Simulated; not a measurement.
# RbFeF3: parallel and opposed starts, part 2 of 2

A self-consistent run ends on one state, which hangs on the start. Several orders of RbFeF3 are therefore started and their energies compared.

Plane-wave spin-polarised DFT; first run at PBEsol with U = 4.5 eV on Fe d; each input names its own settings.

So far, largest site moment (μB): step 2 (start 1: ferro +) 3.50; step 3 (order 2, typed as antiferro q=(1/2,1/2,1/2) +−) 3.48.

## 4. Order 3, typed as antiferro q=(0,0,1/2) +−

Level of this step: PBEsol with U = 4.5 eV on Fe d; plane-wave spin-polarised DFT, collinear, default PAW files, self-consistent single point.

The density is converged from the given moments; the state reached depends on that start.

To compare like with like, the orbital state of the lowest run so far is carried over.

The cell is doubled to 10 atoms to hold this order.

This run holds the same structure in another cell (a 8.441 → 4.221 Å, b 5.969 → 4.221 Å, c 5.969 → 8.441 Å, α 60.0 → 90.0°, β 45.0 → 90.0°, γ 45.0 → 90.0°).

File input.yaml:

```yaml
crystal:
  lattice:
    - [4.220695, 0.0, 0.0]
    - [0.0, 4.220695, 0.0]
    - [0.0, 0.0, 8.44139]
  atoms:
    - { symbol: Rb, position: [0.0, 0.0, 0.0] }
    - { symbol: Rb, position: [0.0, 0.0, 0.5] }
    - { symbol: Fe, position: [0.5, 0.5, 0.25], spin: 4.0 }
    - { symbol: Fe, position: [0.5, 0.5, 0.75], spin: -4.0 }
    - { symbol: F, position: [0.0, 0.5, 0.25] }
    - { symbol: F, position: [0.0, 0.5, 0.75] }
    - { symbol: F, position: [0.5, 0.0, 0.25] }
    - { symbol: F, position: [0.5, 0.0, 0.75] }
    - { symbol: F, position: [0.5, 0.5, 0.0] }
    - { symbol: F, position: [0.5, 0.5, 0.5] }
magnetization:
  spin_polarized: true
kpoints:
  mp_grid: { grid: [6, 6, 3] }
hamiltonian:
  xc: pbesol
  hubbard:
    occupation_matrices:
      a1_more:
        matrix:
          - [0.9957, 0.0, 0.0, 0.0, 0.0]
          - [0.0, 0.998, 0.0, 0.0, 0.0]
          - [0.0, 0.0, 0.998, 0.0, 0.0]
          - [0.0, 0.0, 0.0, 0.9956, 0.0]
          - [0.0, 0.0, 0.0, 0.0, 0.998]
      a1_less:
        matrix:
          - [0.0927, 0.0024, 0.0, -0.0028, 0.0]
          - [0.0024, 0.0297, 0.0, 0.0042, 0.0]
          - [0.0, 0.0, 0.5129, 0.0, -0.4826]
          - [-0.0028, 0.0042, 0.0, 0.0895, 0.0]
          - [0.0, 0.0, -0.4826, 0.0, 0.5129]
    sites:
      - { site: 2, l: d, u_eff: 4.5, starting_ns: [{ spin: up, occupation_matrix: a1_more }, { spin: down, occupation_matrix: a1_less }] }
      - { site: 3, l: d, u_eff: 4.5, starting_ns: [{ spin: up, occupation_matrix: a1_less }, { spin: down, occupation_matrix: a1_more }] }
    projectors: ortho-atomic
scf:
  occupations: { method: fermi_dirac, width: 0.1 }
  lower_state_search: "off"
checkpoint:
  write: ground.run
  compress: false
  write_wavefunctions: false
  write_every: 100000
```

Command:

```bash
$ dft run input.yaml --threads 8 --pin off --max-ram 15360MiB --backend cpu --events-out ev --progress --plain --runs-dir out
```

Numbers of over 12 decimals in the logs are rounded to 6 here.

The program printed:

```text
[...]
Crystal: 10 atoms, lattice volume = 150.377 Å³
Basis set: ecut = 420 eV, 2881 PW (Γ)
Bands: 60, of which v1, the nominal top of the filled ones, is band 46 counted from 1 (45 counted from 0)
Symmetry: 4 space group operations
k-points: 40 of 108
[...]
Starting moments: Σ|m| = 8 μB on 2 of 10 sites
[...]
Free energy (F): -20138.515758 eV
[...]
Internal energy: -20138.515758 eV  (E = F + TS)
E sigma→0 (E₀):  -20138.515758 eV
Entropy (-TS):   -0.000000 eV (-0.000 meV/atom)
Fermi energy:    7.575691 eV
[...]
--- Specified on-site occupations, and those of the state reported ---
  electrons in the specified blocks: 12.4460 specified, 12.4361 found
[...]
Occupation matrices written to <dir>
[key lines of the parts left out:]
SCF converged after 13 iterations
Magnetization: 0.0000 μB (46.0000 up, 46.0000 down)
```

Run time: 6.6 s. Hardware: 8 threads of Intel Xeon at 2.70GHz, shared host; peak memory 1.1 GiB; 42 s of CPU time.

Site moment by atom:

| atom | site moment (μB) |
| --- | --- |
| Rb1 | 0.00 |
| Rb2 | 0.00 |
| Fe3 | 3.49 |
| Fe4 | -3.49 |
| F5 | 0.05 |
| F6 | -0.05 |
| F7 | 0.04 |
| F8 | -0.04 |
| F9 | 0.00 |
| F10 | 0.00 |

The run ends antiferromagnetic, with moments up to 3.49 μB, 2.25 meV an atom below the first run in free energy.

## 5. Order 4, typed as antiferro q=(0,1/2,1/2) +−

The density is converged from the given moments; the state reached depends on that start.

To compare like with like, the orbital state of the lowest run so far is carried over.

The cell is doubled to 10 atoms to hold this order.

This run holds the same structure in another cell (b 4.221 → 8.441 Å, c 8.441 → 5.969 Å, α 90.0 → 45.0°).

input.yaml, the sections that differ from step 4:

```yaml
crystal:
  lattice:
    - [4.220695, 0.0, 0.0]
    - [0.0, 8.44139, 0.0]
    - [0.0, 4.220695, 4.220695]
  atoms:
    - { symbol: Rb, position: [0.0, 0.0, 0.0] }
    - { symbol: Rb, position: [0.0, 0.5, 0.0] }
    - { symbol: Fe, position: [0.5, 0.0, 0.5], spin: 4.0 }
    - { symbol: Fe, position: [0.5, 0.5, 0.5], spin: -4.0 }
    - { symbol: F, position: [0.0, 0.0, 0.5] }
    - { symbol: F, position: [0.0, 0.5, 0.5] }
    - { symbol: F, position: [0.5, 0.75, 0.5] }
    - { symbol: F, position: [0.5, 0.25, 0.5] }
    - { symbol: F, position: [0.5, 0.25, 0.0] }
    - { symbol: F, position: [0.5, 0.75, 0.0] }
kpoints:
  mp_grid: { grid: [6, 3, 6] }
# magnetization, hamiltonian, scf, checkpoint: as in step 4
```

The program printed:

```text
[...]
Crystal: 10 atoms, lattice volume = 150.377 Å³
Basis set: ecut = 420 eV, 2911 PW (Γ)
Bands: 60, of which v1, the nominal top of the filled ones, is band 46 counted from 1 (45 counted from 0)
Symmetry: 4 space group operations
k-points: 40 of 108
[...]
Starting moments: Σ|m| = 8 μB on 2 of 10 sites
[...]
Free energy (F): -20138.536813 eV
[...]
Internal energy: -20138.536813 eV  (E = F + TS)
E sigma→0 (E₀):  -20138.536813 eV
Entropy (-TS):   -0.000000 eV (-0.000 meV/atom)
Fermi energy:    7.544922 eV
[...]
--- Specified on-site occupations, and those of the state reported ---
  electrons in the specified blocks: 12.4460 specified, 12.4446 found
[...]
Occupation matrices written to <dir>
[key lines of the parts left out:]
SCF converged after 13 iterations
Magnetization: 0.0000 μB (46.0000 up, 46.0000 down)
```

Wall time 5.8 s (8 threads); peak memory 1.2 GiB; 36 s of CPU time.

The run ends antiferromagnetic, with moments up to 3.49 μB, 4.36 meV an atom below the first run in free energy.

## 6. Run 5 (ferro +)

The same order again, its shells started from the orbital state of the lowest run.

File input.yaml:

```yaml
crystal:
  lattice:
    - [4.220695, 0.0, 0.0]
    - [0.0, 4.220695, 0.0]
    - [0.0, 0.0, 4.220695]
  atoms:
    - { symbol: Rb, position: [0.0, 0.0, 0.0] }
    - { symbol: Fe, position: [0.5, 0.5, 0.5], spin: 4.0 }
    - { symbol: F, position: [0.0, 0.5, 0.5] }
    - { symbol: F, position: [0.5, 0.0, 0.5] }
    - { symbol: F, position: [0.5, 0.5, 0.0] }
magnetization:
  spin_polarized: true
kpoints:
  mp_grid: { grid: [6, 6, 6] }
hamiltonian:
  xc: pbesol
  hubbard:
    occupation_matrices:
      a1_more:
        matrix:
          - [0.9957, 0.0, 0.0, 0.0, 0.0]
          - [0.0, 0.998, 0.0, 0.0, 0.0]
          - [0.0, 0.0, 0.998, 0.0, 0.0]
          - [0.0, 0.0, 0.0, 0.9956, 0.0]
          - [0.0, 0.0, 0.0, 0.0, 0.998]
      a1_less:
        matrix:
          - [0.0927, 0.0024, 0.0, -0.0028, 0.0]
          - [0.0024, 0.0297, 0.0, 0.0042, 0.0]
          - [0.0, 0.0, 0.5129, 0.0, -0.4826]
          - [-0.0028, 0.0042, 0.0, 0.0895, 0.0]
          - [0.0, 0.0, -0.4826, 0.0, 0.5129]
    sites:
      - { site: 1, l: d, u_eff: 4.5, starting_ns: [{ spin: up, occupation_matrix: a1_more }, { spin: down, occupation_matrix: a1_less }] }
    projectors: ortho-atomic
scf:
  occupations: { method: fermi_dirac, width: 0.1 }
  lower_state_search: "off"
checkpoint:
  write: ground.run
  compress: false
  write_wavefunctions: false
  write_every: 100000
```

The program printed:

```text
[...]
Crystal: 5 atoms, lattice volume = 75.189 Å³
Basis set: ecut = 420 eV, 1419 PW (Γ)
Bands: 30, of which v1, the nominal top of the filled ones, is band 23 counted from 1 (22 counted from 0)
Symmetry: 4 space group operations
k-points: 80 of 216
[...]
Starting moments: Σ|m| = 4 μB on 1 of 5 sites
[...]
Free energy (F): -10069.246615 eV
[...]
Internal energy: -10069.246615 eV  (E = F + TS)
E sigma→0 (E₀):  -10069.246615 eV
Entropy (-TS):   -0.000000 eV (-0.000 meV/atom)
Fermi energy:    7.515433 eV
[...]
--- Specified on-site occupations, and those of the state reported ---
  electrons in the specified blocks: 6.2230 specified, 6.2134 found
[...]
Occupation matrices written to <dir>
[key lines of the parts left out:]
SCF converged after 13 iterations
Magnetization: 4.0000 μB (25.0000 up, 21.0000 down)
```

Elapsed: 5.1 s, on 8 threads; peak memory 0.67 GiB.

The run ends ferromagnetic, with moments up to 3.50 μB.

It ends on the same state as the earlier run of this order.

## 7. The states side by side

Lowest of the starts tried; no proof of the ground state. Ranking, by row:

| typed order | final state | order kept | energy over the lowest (meV an atom) | energy (meV a magnetic atom) | largest moment (μB) | net moment (μB a cell) | atoms |
| --- | --- | --- | --- | --- | --- | --- | --- |
| antiferro q=(1/2,1/2,1/2) +- | antiferromagnetic | yes | 0 | 0 | 3.48 | 0 | 10 |
| antiferro q=(0,1/2,1/2) +- | antiferromagnetic | yes | 1.895 | 9.474 | 3.487 | 0 | 10 |
| antiferro q=(0,0,1/2) +- | antiferromagnetic | yes | 4 | 20 | 3.495 | 0 | 10 |
| ferro + | ferromagnetic | yes | 6.253 | 31.27 | 3.503 | 4 | 5 |

## 8. Against a Heisenberg model

Couplings from a run on the lowest state (constrained moments), the nearest shells, then any above a tenth of the largest J:

| pair | distance (Å) | mean J (meV) | range within the shell (meV) |
| --- | --- | --- | --- |
| Fe–Fe | 4.22 | -2.61 | 0.011 |
| Fe–Fe | 5.97 | -0.0333 | 0.0071 |
| Fe–Fe | 7.31 | -8.8e-4 | 0 |
| Fe–Fe | 8.44 | 0.0140 | 0 |
| Fe–Fe | 9.44 | 1.8e-4 | 0 |

With E = −Σ J e·e over ordered pairs, summed pair by pair out to 10.34 Å, the orders cost (meV a magnetic atom):

| typed order | self-consistent | from the couplings |
| --- | --- | --- |
| antiferro q=(1/2,1/2,1/2) +- | 0.0 | 0.0 |
| antiferro q=(0,1/2,1/2) +- | 9.5 | 9.9 |
| antiferro q=(0,0,1/2) +- | 20.0 | 20.4 |
| ferro + | 31.3 | 31.4 |

## 9. Outcome

| Quantity | Value |
| --- | --- |
| lowest state found | antiferromagnetic (typed antiferro q=(1/2,1/2,1/2) +−) |
| largest site moment in that state | 3.48 μB |
| net moment a cell in that state | 0 μB |
| next state | antiferromagnetic, 9.47 meV a magnetic atom higher |

In words: Of the runs that finished, the antiferromagnetic state from the start «antiferro q=(1/2,1/2,1/2) +−» lies lowest, with moments up to 3.48 μB, 9.5 meV a magnetic atom below the next, another antiferromagnetic state. The moments on Fe change by no more than 1 % between the orders, so they keep their size. The couplings rank the orders as the self-consistent runs do; the largest miss is 0.463 meV, on an order at 9.47 meV.

What this leaves open: Only 4 distinct end states were reached, which is no proof of the ground state: further patterns and wavevectors are not in the ranking. The cell is a computed entry of a database, at its computed volume; whether it is the phase that this substance takes at low temperature was not checked, so the results belong to this structure alone. The program's own search for lower states was off in the run that this rests on.

[Logs and program files are shortened in this print: banners, set-up blocks, solver, clock and traceback lines can be left out without a mark of their own.]

[Logs are printed without paths, hosts, clocks, repeated set-up lines and the standing remarks that a program may print on its own settings, such as how far it seeks lower states.]

[Hosts, paths, dates, database ids (printed as entryN), source tags and the programs' standing remarks are cut or masked in the printed files.]

[Where a cell is said to come from a database of computed structures, the database is the Materials Project.]
